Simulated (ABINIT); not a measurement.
# Ca2Ge (Fm-3m): G0W0 in ABINIT against the k mesh

Wanted: the cheapest k mesh that holds the gap of Ca2Ge (Fm-3m).

Main program and level: ABINIT 10.8.3; LDA and many-body steps on it, plane waves.

## Step 1: Starting point

It takes space group Fm-3m (No. 225, cubic). The conventional cell has a = 7.187 Å, b = 7.187 Å, c = 7.187 Å, α = 90.00°, β = 90.00°, γ = 90.00°. Ca has 4 Ge at 3.11 Å nearest. Nearest to Ge lie 8 Ca at 3.11 Å. Farther neighbours are not listed.

The cell and positions are those that the Materials Project relaxed with its own functionals (PBE, PBE+U or r2SCAN), kept fixed.

## Step 2: Empty states on the mesh, 2×2×2 mesh, 183 bands

This step: ABINIT 10.8.3; DFT, LDA, plane waves, norm-conserving pseudopotentials.

The sums over transitions need many empty states on a uniform mesh; this step solves for them.

Input file run.abi:

```
acell 3*1.0 Angstrom
rprim 
  -0.000000000000 3.593705330000 3.593705330000
  3.593705330000 -0.000000000000 3.593705330000
  3.593705330000 3.593705330000 -0.000000000000
ntypat 2
znucl 20 32
natom 3
typat 1 1 2
xred 
  0.750000000000 0.750000000000 0.750000000000
  0.250000000000 0.250000000000 0.250000000000
  0.000000000000 0.000000000000 0.000000000000
pp_dirpath "pseudos"
pseudos "Ca.upf, Ge.upf"
ecut 35
ngkpt 2 2 2
nshiftk 1
shiftk 0 0 0
kptopt 1
chksymbreak 0
iscf -2
irdden 1
istwfk *1
nband 183
nbdbuf 16
tolwfr 1e-09
nstep 60
prtvol 0
indata_prefix "in"
outdata_prefix "out"
tmpdata_prefix "tmp"
```

Started as:

```
$ OMP_NUM_THREADS=1 mpirun -n 4 abinit run.abi > log
```

Numbers of over 12 decimals in the logs are rounded to 6 here.

The log of the run:

```text
.Version 10.8.3 of ABINIT. v10.8.2 released Aug 2026.

 Symmetries : space group Fm -3 m (#225); Bravais cF (face-center cubic)
[... echo of the input left out ...]
== DATASET  1 ==================================================================
-   mpi_nproc: 4, omp_nthreads: 1 (-1 if OMP is not activated)
-    --> not optimal distribution: autoparal keyword recommended in input file <--

--- !DatasetInfo
iteration_state: {dtset: 1, }
dimensions: {natom: 3, nkpt: 3, mband: 183, nsppol: 1, nspinor: 1, nspden: 1, mpw: 6230, }
cutoff_energies: {ecut:  35.0, pawecutdg:  -1.0, }
[...]
2.63291    2.67587    2.67587    2.67587    2.68638    2.68638    2.68638    2.70875
   2.70875    2.70875    2.75959    2.75959    2.76132    2.76132    2.76132    2.79664
   2.79664    2.79664    2.89168    2.89175    2.89226    2.93366    2.93462
 prteigrs : prtvol=0 or 1, do not print more k-points.

== END DATASET(S) ==============================================================
================================================================================

 -outvars: echo values of variables after computation  --------
            nband         183
             nkpt           3
          spgroup         225
 [... the other variables as echoed above ...]

 Calculation completed.
```

Elapsed: 60 s, on 4 MPI ranks of Arm Neoverse V1, shared host; peak memory 0.38 GiB.

Numbers from this step:

* gap: 0.5483 eV
* k of the valence top: 0.5, 0.5, 0
* k of the conduction bottom: 0.5, 0.5, 0
* least direct gap: 0.5483 eV
* k points computed: 3
* lowest point of the top converged band, above the valence top: 69.6606 eV

On this mesh the gap is 0.548 eV.

The density comes from a self-consistent run that is not shown.

## Step 3: Empty states on the mesh, 1×1×1 mesh, 59 bands

run.abi, as its differences from that of step 2:

```diff
@@ -16,3 +16,3 @@
 ecut 35
-ngkpt 2 2 2
+ngkpt 1 1 1
 nshiftk 1
@@ -24,4 +24,4 @@
 istwfk *1
-nband 183
-nbdbuf 16
+nband 59
+nbdbuf 4
 tolwfr 1e-09
```

The log of the run:

```text
.Version 10.8.3 of ABINIT. v10.8.2 released Aug 2026.

 Symmetries : space group Fm -3 m (#225); Bravais cF (face-center cubic)
[... echo of the input left out ...]
== DATASET  1 ==================================================================
-   mpi_nproc: 4, omp_nthreads: 1 (-1 if OMP is not activated)
-    --> not optimal distribution: autoparal keyword recommended in input file <--

--- !DatasetInfo
iteration_state: {dtset: 1, }
dimensions: {natom: 3, nkpt: 1, mband: 59, nsppol: 1, nspinor: 1, nspden: 1, mpw: 6183, }
cutoff_energies: {ecut:  35.0, pawecutdg:  -1.0, }
[...]
kpt#   1, nband= 59, wtk=  1.00000, kpt=  0.0000  0.0000  0.0000 (reduced coord)
[...]
0.74219    0.81699    0.81699    0.81699    0.85671    0.85671    0.85671    0.88440
   0.88440    1.02532    1.02532    1.02532    1.04820    1.04820    1.04820    1.06743
   1.06798    1.06825    1.06901

== END DATASET(S) ==============================================================
================================================================================

 -outvars: echo values of variables after computation  --------
            nband          59
             nkpt           1
          spgroup         225
 [... the other variables as echoed above ...]

 Calculation completed.
```

The job ended after 20 s (4 MPI ranks; peak memory 0.28 GiB).

This step gave:

```yaml
gap: 1.561 eV
k_of_the_valence_top: 0, 0, 0
k_of_the_conduction_bottom: 0, 0, 0
least_direct_gap: 1.561 eV
k_points_computed: 1
lowest_point_of_the_top_converged_band_above_the_valence_top: 25.48 eV
```

On this mesh the gap is 1.561 eV.

## Step 4: Empty states on the mesh, 4×4×4 mesh, 59 bands

run.abi, as its differences from that of step 3:

```diff
@@ -16,3 +16,3 @@
 ecut 35
-ngkpt 1 1 1
+ngkpt 4 4 4
 nshiftk 1
```

The log of the run:

```text
.Version 10.8.3 of ABINIT. v10.8.2 released Aug 2026.

 Symmetries : space group Fm -3 m (#225); Bravais cF (face-center cubic)
[... echo of the input left out ...]
== DATASET  1 ==================================================================
-   mpi_nproc: 4, omp_nthreads: 1 (-1 if OMP is not activated)

--- !DatasetInfo
iteration_state: {dtset: 1, }
dimensions: {natom: 3, nkpt: 8, mband: 59, nsppol: 1, nspinor: 1, nspden: 1, mpw: 6230, }
cutoff_energies: {ecut:  35.0, pawecutdg:  -1.0, }
[...]
0.74219    0.81699    0.81699    0.81699    0.85671    0.85671    0.85671    0.88440
   0.88440    1.02532    1.02532    1.02532    1.04820    1.04820    1.04820    1.06743
   1.06798    1.06825    1.06901
 prteigrs : prtvol=0 or 1, do not print more k-points.

== END DATASET(S) ==============================================================
================================================================================

 -outvars: echo values of variables after computation  --------
            nband          59
             nkpt           8
          spgroup         225
 [... the other variables as echoed above ...]

 Calculation completed.
```

Elapsed: 30 s, on 4 MPI ranks; peak memory 0.34 GiB.

This step gave:

```
gap                                                           : 0.5483 eV
k of the valence top                                          : 0.5, 0.5, 0
k of the conduction bottom                                    : 0.5, 0.5, 0
least direct gap                                              : 0.5483 eV
k points computed                                             : 8
lowest point of the top converged band, above the valence top : 23.17 eV
```

On this mesh the gap is 0.548 eV.

## Step 5: Screening, 1×1×1 mesh, 55 bands, screening to 106.1 eV

The RPA dielectric matrix is built and inverted for each q.

This step: RPA screening on LDA, plane waves, norm-conserving pseudopotentials.

run.abi, as its differences from that of step 4:

```diff
@@ -16,3 +16,3 @@
 ecut 35
-ngkpt 4 4 4
+ngkpt 1 1 1
 nshiftk 1
@@ -21,10 +21,11 @@
 chksymbreak 0
-iscf -2
-irdden 1
 istwfk *1
-nband 59
-nbdbuf 4
-tolwfr 1e-09
-nstep 60
-prtvol 0
+occopt 1
+irdwfk 1
+optdriver 3
+nband 55
+ecuteps 3.9
+inclvkb 2
+awtr 1
+symchi 1
 indata_prefix "in"
```

The log of the run:

```text
.Version 10.8.3 of ABINIT. v10.8.2 released Aug 2026.

 Symmetries : space group Fm -3 m (#225); Bravais cF (face-center cubic)
[... echo of the input left out ...]
== DATASET  1 ==================================================================
-   mpi_nproc: 4, omp_nthreads: 1 (-1 if OMP is not activated)

--- !DatasetInfo
iteration_state: {dtset: 1, }
dimensions: {natom: 3, nkpt: 1, mband: 55, nsppol: 1, nspinor: 1, nspden: 1, mpw: 6183, }
cutoff_energies: {ecut:  35.0, pawecutdg:  -1.0, }
electrons: {nelect:   3.40000000E+01, charge:   0.00000000E+00, occopt:   1.00000000E+00, tsmear:   1.00000000E-02, }

 SCREENING: Calculation of the susceptibility and dielectric matrices

 Based on a program developped by R.W. Godby, V. Olevano, G. Onida, and L. Reining.
 Incorporated in ABINIT by V. Olevano, G.-M. Rignanese, and M. Torrent.
.Using double precision arithmetic ; gwpc =  8

[... cell and pseudopotentials left out ...]
--------------------------------------------------------------------------------

 ==== K-mesh for the wavefunctions ====
 Number of points in the irreducible wedge :     1
[... list of points left out ...]
 Together with 48 symmetry operations and time-reversal symmetry
 yields     1 points in the full Brillouin Zone.

 ==== Q-mesh for the screening function ====
 Number of points in the irreducible wedge :     1
[... list of points left out ...]
 Together with 48 symmetry operations and time-reversal symmetry
 yields     1 points in the full Brillouin Zone.

 setmesh: FFT mesh size selected  =    36x   36x   36
          total number of points  =        46656

 vcoul_init : cutoff-mode = AUXILIARY_FUNCTION
 q-points for optical limit:   1
     1)      0.000010    0.000020    0.000030

- screening: taking advantage of time-reversal symmetry
- Maximum band index for partially occupied states nbvw = 17
- Remaining bands to be divided among processors   nbcw = 38
- Number of bands treated by each node ~9

 Number of electrons calculated from density =   34.0000; Expected =   34.0000
 average of density, n =  0.054278
 r_s =    1.6384
 omega_plasma =   22.4734 [eV]

 calculating chi0 at frequencies [eV] :
  1    0.000000E+00    0.000000E+00
  2    0.000000E+00    2.247336E+01

--------------------------------------------------------------------------------
  q-point number  1        q = ( 0.000000, 0.000000, 0.000000) [r.l.u.]
--------------------------------------------------------------------------------
[... chi0 elements left out ...]
 For q-point:  0.000010 0.000020 0.000030
  dielectric constant =  45.5134
  dielectric constant without local fields =  73.6046

  Average fulfillment of the sum rule on Im[epsilon] for q-point    1 :     37.19  [%]
[... wings left out ...]
== END DATASET(S) ==============================================================
================================================================================

 -outvars: echo values of variables after computation  --------
           etotal      0.0000000000E+00
            nband          55
             nkpt           1
          spgroup         225
 [... the other variables as echoed above ...]

 Calculation completed.
```

Elapsed: 3.4 s, on 4 MPI ranks; peak memory 0.51 GiB.

Numbers from this step:

| Item | Value |
| --- | --- |
| ε∞ with local fields, on this mesh, along the program's q direction | 45.51 |
| the same without local fields | 73.60 |
| plasma frequency | 22.47 eV |
| plane waves in the screening matrix | 259 |

Local fields lower ε∞ by 38 %. On a Γ-centred mesh this coarse the value itself is usually too large, while a short band sum pulls it down.

## Step 6: 1×1×1

This step: G0W0 on LDA, plane waves, norm-conserving pseudopotentials.

run.abi, as its differences from that of step 5:

```diff
@@ -24,8 +24,15 @@
 irdwfk 1
-optdriver 3
+optdriver 4
 nband 55
+gwcalctyp 0
+ecutsigx 35
+symsigma 1
+nkptgw 1
+kptgw 
+  0.0000000000 0.0000000000 0.0000000000
+bdgw 
+  15 20
 ecuteps 3.9
-inclvkb 2
-awtr 1
-symchi 1
+irdscr 1
+ppmodel 1
 indata_prefix "in"
```

The log of the run:

```text
.Version 10.8.3 of ABINIT. v10.8.2 released Aug 2026.

 Symmetries : space group Fm -3 m (#225); Bravais cF (face-center cubic)
[... echo of the input left out ...]
== DATASET  1 ==================================================================
-   mpi_nproc: 4, omp_nthreads: 1 (-1 if OMP is not activated)

--- !DatasetInfo
iteration_state: {dtset: 1, }
dimensions: {natom: 3, nkpt: 1, mband: 55, nsppol: 1, nspinor: 1, nspden: 1, mpw: 6183, }
cutoff_energies: {ecut:  35.0, pawecutdg:  -1.0, }
electrons: {nelect:   3.40000000E+01, charge:   0.00000000E+00, occopt:   1.00000000E+00, tsmear:   1.00000000E-02, }

 SIGMA: Calculation of the GW corrections

 Based on a program developped by R.W. Godby, V. Olevano, G. Onida, and L. Reining.
 Incorporated in ABINIT by V. Olevano, G.-M. Rignanese, and M. Torrent.
.Using double precision arithmetic ; gwpc =  8

[... cell and pseudopotentials left out ...]
--------------------------------------------------------------------------------

 ==== K-mesh for the wavefunctions ====
 Number of points in the irreducible wedge :     1
[... list of points left out ...]
 Together with 48 symmetry operations and time-reversal symmetry
 yields     1 points in the full Brillouin Zone.

 ==== Q-mesh for screening function ====
 Number of points in the irreducible wedge :     1
[... list of points left out ...]
 Together with 48 symmetry operations and time-reversal symmetry
 yields     1 points in the full Brillouin Zone.

 vcoul_init : cutoff-mode = AUXILIARY_FUNCTION
 q-points for optical limit:   1
     1)      0.000010    0.000020    0.000030
 setmesh: FFT mesh size selected  =    54x   54x   54
          total number of points  =       157464

 Number of electrons calculated from density =   34.0000; Expected =   34.0000
 average of density, n =  0.054278
 r_s =    1.6384
 omega_plasma =   22.4734 [eV]

 === KS Band Gaps ===
  >>>> For spin  1
   Minimum direct gap =   1.5614 [eV], located at k-point      :   0.0000  0.0000  0.0000
   Fundamental gap    =   1.5614 [eV], Top of valence bands at :   0.0000  0.0000  0.0000
                                       Bottom of conduction at :   0.0000  0.0000  0.0000
 SIGMA fundamental parameters:
 PLASMON POLE MODEL  1
 number of plane-waves for SigmaX                 6183
 number of plane-waves for SigmaC and W            259
 number of plane-waves for wavefunctions          6183
 number of bands                                    55
 number of independent spin polarizations            1
 number of spinorial components                      1
 number of k-points in IBZ                           1
 number of q-points in IBZ                           1
 number of symmetry operations                      48
 number of k-points in BZ                            1
 number of q-points in BZ                            1
 number of frequencies for dSigma/dE                 9
 frequency step for dSigma/dE [eV]                0.25
 number of omega for Sigma on real axis              0
 max omega for Sigma on real axis  [eV]           0.00
 zcut for avoiding poles [eV]                     0.10

 EPSILON^-1 parameters (SCR file):
 dimension of the eps^-1 matrix on file            259
 dimension of the eps^-1 matrix used               259
 number of plane-waves for wavefunctions          6183
 number of bands                                    55
 number of q-points in IBZ                           1
 number of frequencies                               2
 number of real frequencies                          1
 number of imag frequencies                          1

 matrix elements of self-energy operator (all in [eV])

 Perturbative Calculation

--- !SelfEnergy_ee
iteration_state: {dtset: 1, }
kpoint     : [   0.000,    0.000,    0.000, ]
spin       : 1
KS_gap     :    1.561
QP_gap     :    1.445
Delta_QP_KS:   -0.116
data: !SigmaeeData |
     Band     E0 <VxcDFT>   SigX SigC(E0)      Z dSigC/dE  Sig(E)    E-E0       E
       15   3.044 -10.929 -14.205   3.613   0.742  -0.348 -10.680   0.250   3.294
       16   3.044 -10.929 -14.205   3.613   0.742  -0.348 -10.680   0.250   3.294
       17   3.044 -10.929 -14.205   3.613   0.742  -0.348 -10.680   0.250   3.294
       18   4.606  -8.984  -3.867  -4.940   0.756  -0.323  -8.850   0.134   4.739
       19   5.251 -11.676  -5.062  -5.414   0.748  -0.337 -10.778   0.898   6.149
       20   5.251 -11.676  -5.062  -5.414   0.748  -0.337 -10.778   0.898   6.149

 New Fermi energy :        1.476137E-01 Ha ,    4.016774E+00 eV

 === QP Band Gaps ===
  >>>> For spin  1
   Minimum direct gap =   1.4454 [eV], located at k-point      :   0.0000  0.0000  0.0000
   Fundamental gap    =   1.4454 [eV], Top of valence bands at :   0.0000  0.0000  0.0000
                                       Bottom of conduction at :   0.0000  0.0000  0.0000

== END DATASET(S) ==============================================================
================================================================================

 -outvars: echo values of variables after computation  --------
           etotal      0.0000000000E+00
            nband          55
             nkpt           1
          spgroup         225
 [... the other variables as echoed above ...]

 Calculation completed.
```

Elapsed: 3.4 s, on 4 MPI ranks; peak memory 0.58 GiB; 13 s of CPU time.

Numbers from this step:

```
G0W0 gap on the points computed              : 1.445 eV
starting gap on the mesh                     : 1.561 eV
k of the valence top                         : 0, 0, 0
k of the conduction bottom                   : 0, 0, 0
Z at the valence top                         : 0.742
Z at the conduction bottom                   : 0.756
least direct G0W0 gap on the computed points : 1.445 eV
```

## Step 7: Screening, 2×2×2 mesh, 55 bands, screening to 106.1 eV

This step: RPA screening on LDA, plane waves, norm-conserving pseudopotentials.

run.abi, as its differences from that of step 6:

```diff
@@ -16,3 +16,3 @@
 ecut 35
-ngkpt 1 1 1
+ngkpt 2 2 2
 nshiftk 1
@@ -24,15 +24,8 @@
 irdwfk 1
-optdriver 4
+optdriver 3
 nband 55
-gwcalctyp 0
-ecutsigx 35
-symsigma 1
-nkptgw 1
-kptgw 
-  0.0000000000 0.0000000000 0.0000000000
-bdgw 
-  15 20
 ecuteps 3.9
-irdscr 1
-ppmodel 1
+inclvkb 2
+awtr 1
+symchi 1
 indata_prefix "in"
```

The log of the run:

```text
.Version 10.8.3 of ABINIT. v10.8.2 released Aug 2026.

 Symmetries : space group Fm -3 m (#225); Bravais cF (face-center cubic)
[... echo of the input left out ...]
== DATASET  1 ==================================================================
-   mpi_nproc: 4, omp_nthreads: 1 (-1 if OMP is not activated)

--- !DatasetInfo
iteration_state: {dtset: 1, }
dimensions: {natom: 3, nkpt: 3, mband: 55, nsppol: 1, nspinor: 1, nspden: 1, mpw: 6230, }
cutoff_energies: {ecut:  35.0, pawecutdg:  -1.0, }
electrons: {nelect:   3.40000000E+01, charge:   0.00000000E+00, occopt:   1.00000000E+00, tsmear:   1.00000000E-02, }

 SCREENING: Calculation of the susceptibility and dielectric matrices

 Based on a program developped by R.W. Godby, V. Olevano, G. Onida, and L. Reining.
 Incorporated in ABINIT by V. Olevano, G.-M. Rignanese, and M. Torrent.
.Using double precision arithmetic ; gwpc =  8

[... cell and pseudopotentials left out ...]
--------------------------------------------------------------------------------

 ==== K-mesh for the wavefunctions ====
 Number of points in the irreducible wedge :     3
[... list of points left out ...]
 Together with 48 symmetry operations and time-reversal symmetry
 yields     8 points in the full Brillouin Zone.

 ==== Q-mesh for the screening function ====
 Number of points in the irreducible wedge :     3
[... list of points left out ...]
 Together with 48 symmetry operations and time-reversal symmetry
 yields     8 points in the full Brillouin Zone.

 setmesh: FFT mesh size selected  =    36x   36x   36
          total number of points  =        46656

 vcoul_init : cutoff-mode = AUXILIARY_FUNCTION
 q-points for optical limit:   1
     1)      0.000010    0.000020    0.000030

- screening: taking advantage of time-reversal symmetry
- Maximum band index for partially occupied states nbvw = 17
- Remaining bands to be divided among processors   nbcw = 38
- Number of bands treated by each node ~9

 Number of electrons calculated from density =   34.0000; Expected =   34.0000
 average of density, n =  0.054278
 r_s =    1.6384
 omega_plasma =   22.4734 [eV]

 calculating chi0 at frequencies [eV] :
  1    0.000000E+00    0.000000E+00
  2    0.000000E+00    2.247336E+01

--------------------------------------------------------------------------------
  q-point number  1        q = ( 0.000000, 0.000000, 0.000000) [r.l.u.]
--------------------------------------------------------------------------------
[... chi0 elements left out ...]
 For q-point:  0.000010 0.000020 0.000030
  dielectric constant =  63.6087
  dielectric constant without local fields =  84.3792

  Average fulfillment of the sum rule on Im[epsilon] for q-point    1 :     38.34  [%]
[... wings left out ...]
  q-point number  2        q = ( 0.500000, 0.000000, 0.000000) [r.l.u.]
--------------------------------------------------------------------------------
[... chi0 elements left out ...]
  Average fulfillment of the sum rule on Im[epsilon] for q-point    2 :     45.51  [%]

 [... 1 further q-points ...]
```

Elapsed: 6.1 s, on 4 MPI ranks; peak memory 0.7 GiB; 24 s of CPU time.

This step gave:

```
ε∞ with local fields, on this mesh, along the program's q direction : 63.61
the same without local fields                                       : 84.38
plasma frequency                                                    : 22.47 eV
plane waves in the screening matrix                                 : 259
```

[end of part 1 of 2]

[Paths, hosts, dates, memory and timing lines, banners, echoed tables and standing remarks are left out of the program output.]

[Logs are printed without paths, hosts, clocks, repeated set-up lines and the standing remarks that a program may print on its own settings, such as how far it seeks lower states.]

[Runs of the session that timed out or met a known fault of the program may be left out.]

[Hosts, paths, dates, database ids (printed as entryN), source tags and the programs' standing remarks are cut or masked in the printed files.]

[G0W0 gaps are taken among the corrected bands and points alone; a level outside them can change the order at an edge.]

[Where the unnamed code stands beside ABINIT at settings called matched, ABINIT's density can come from a denser mesh and the files from another edition; pairs whose starting gaps differed by over 0.03 eV were left out, so agreement reads better than it is.]
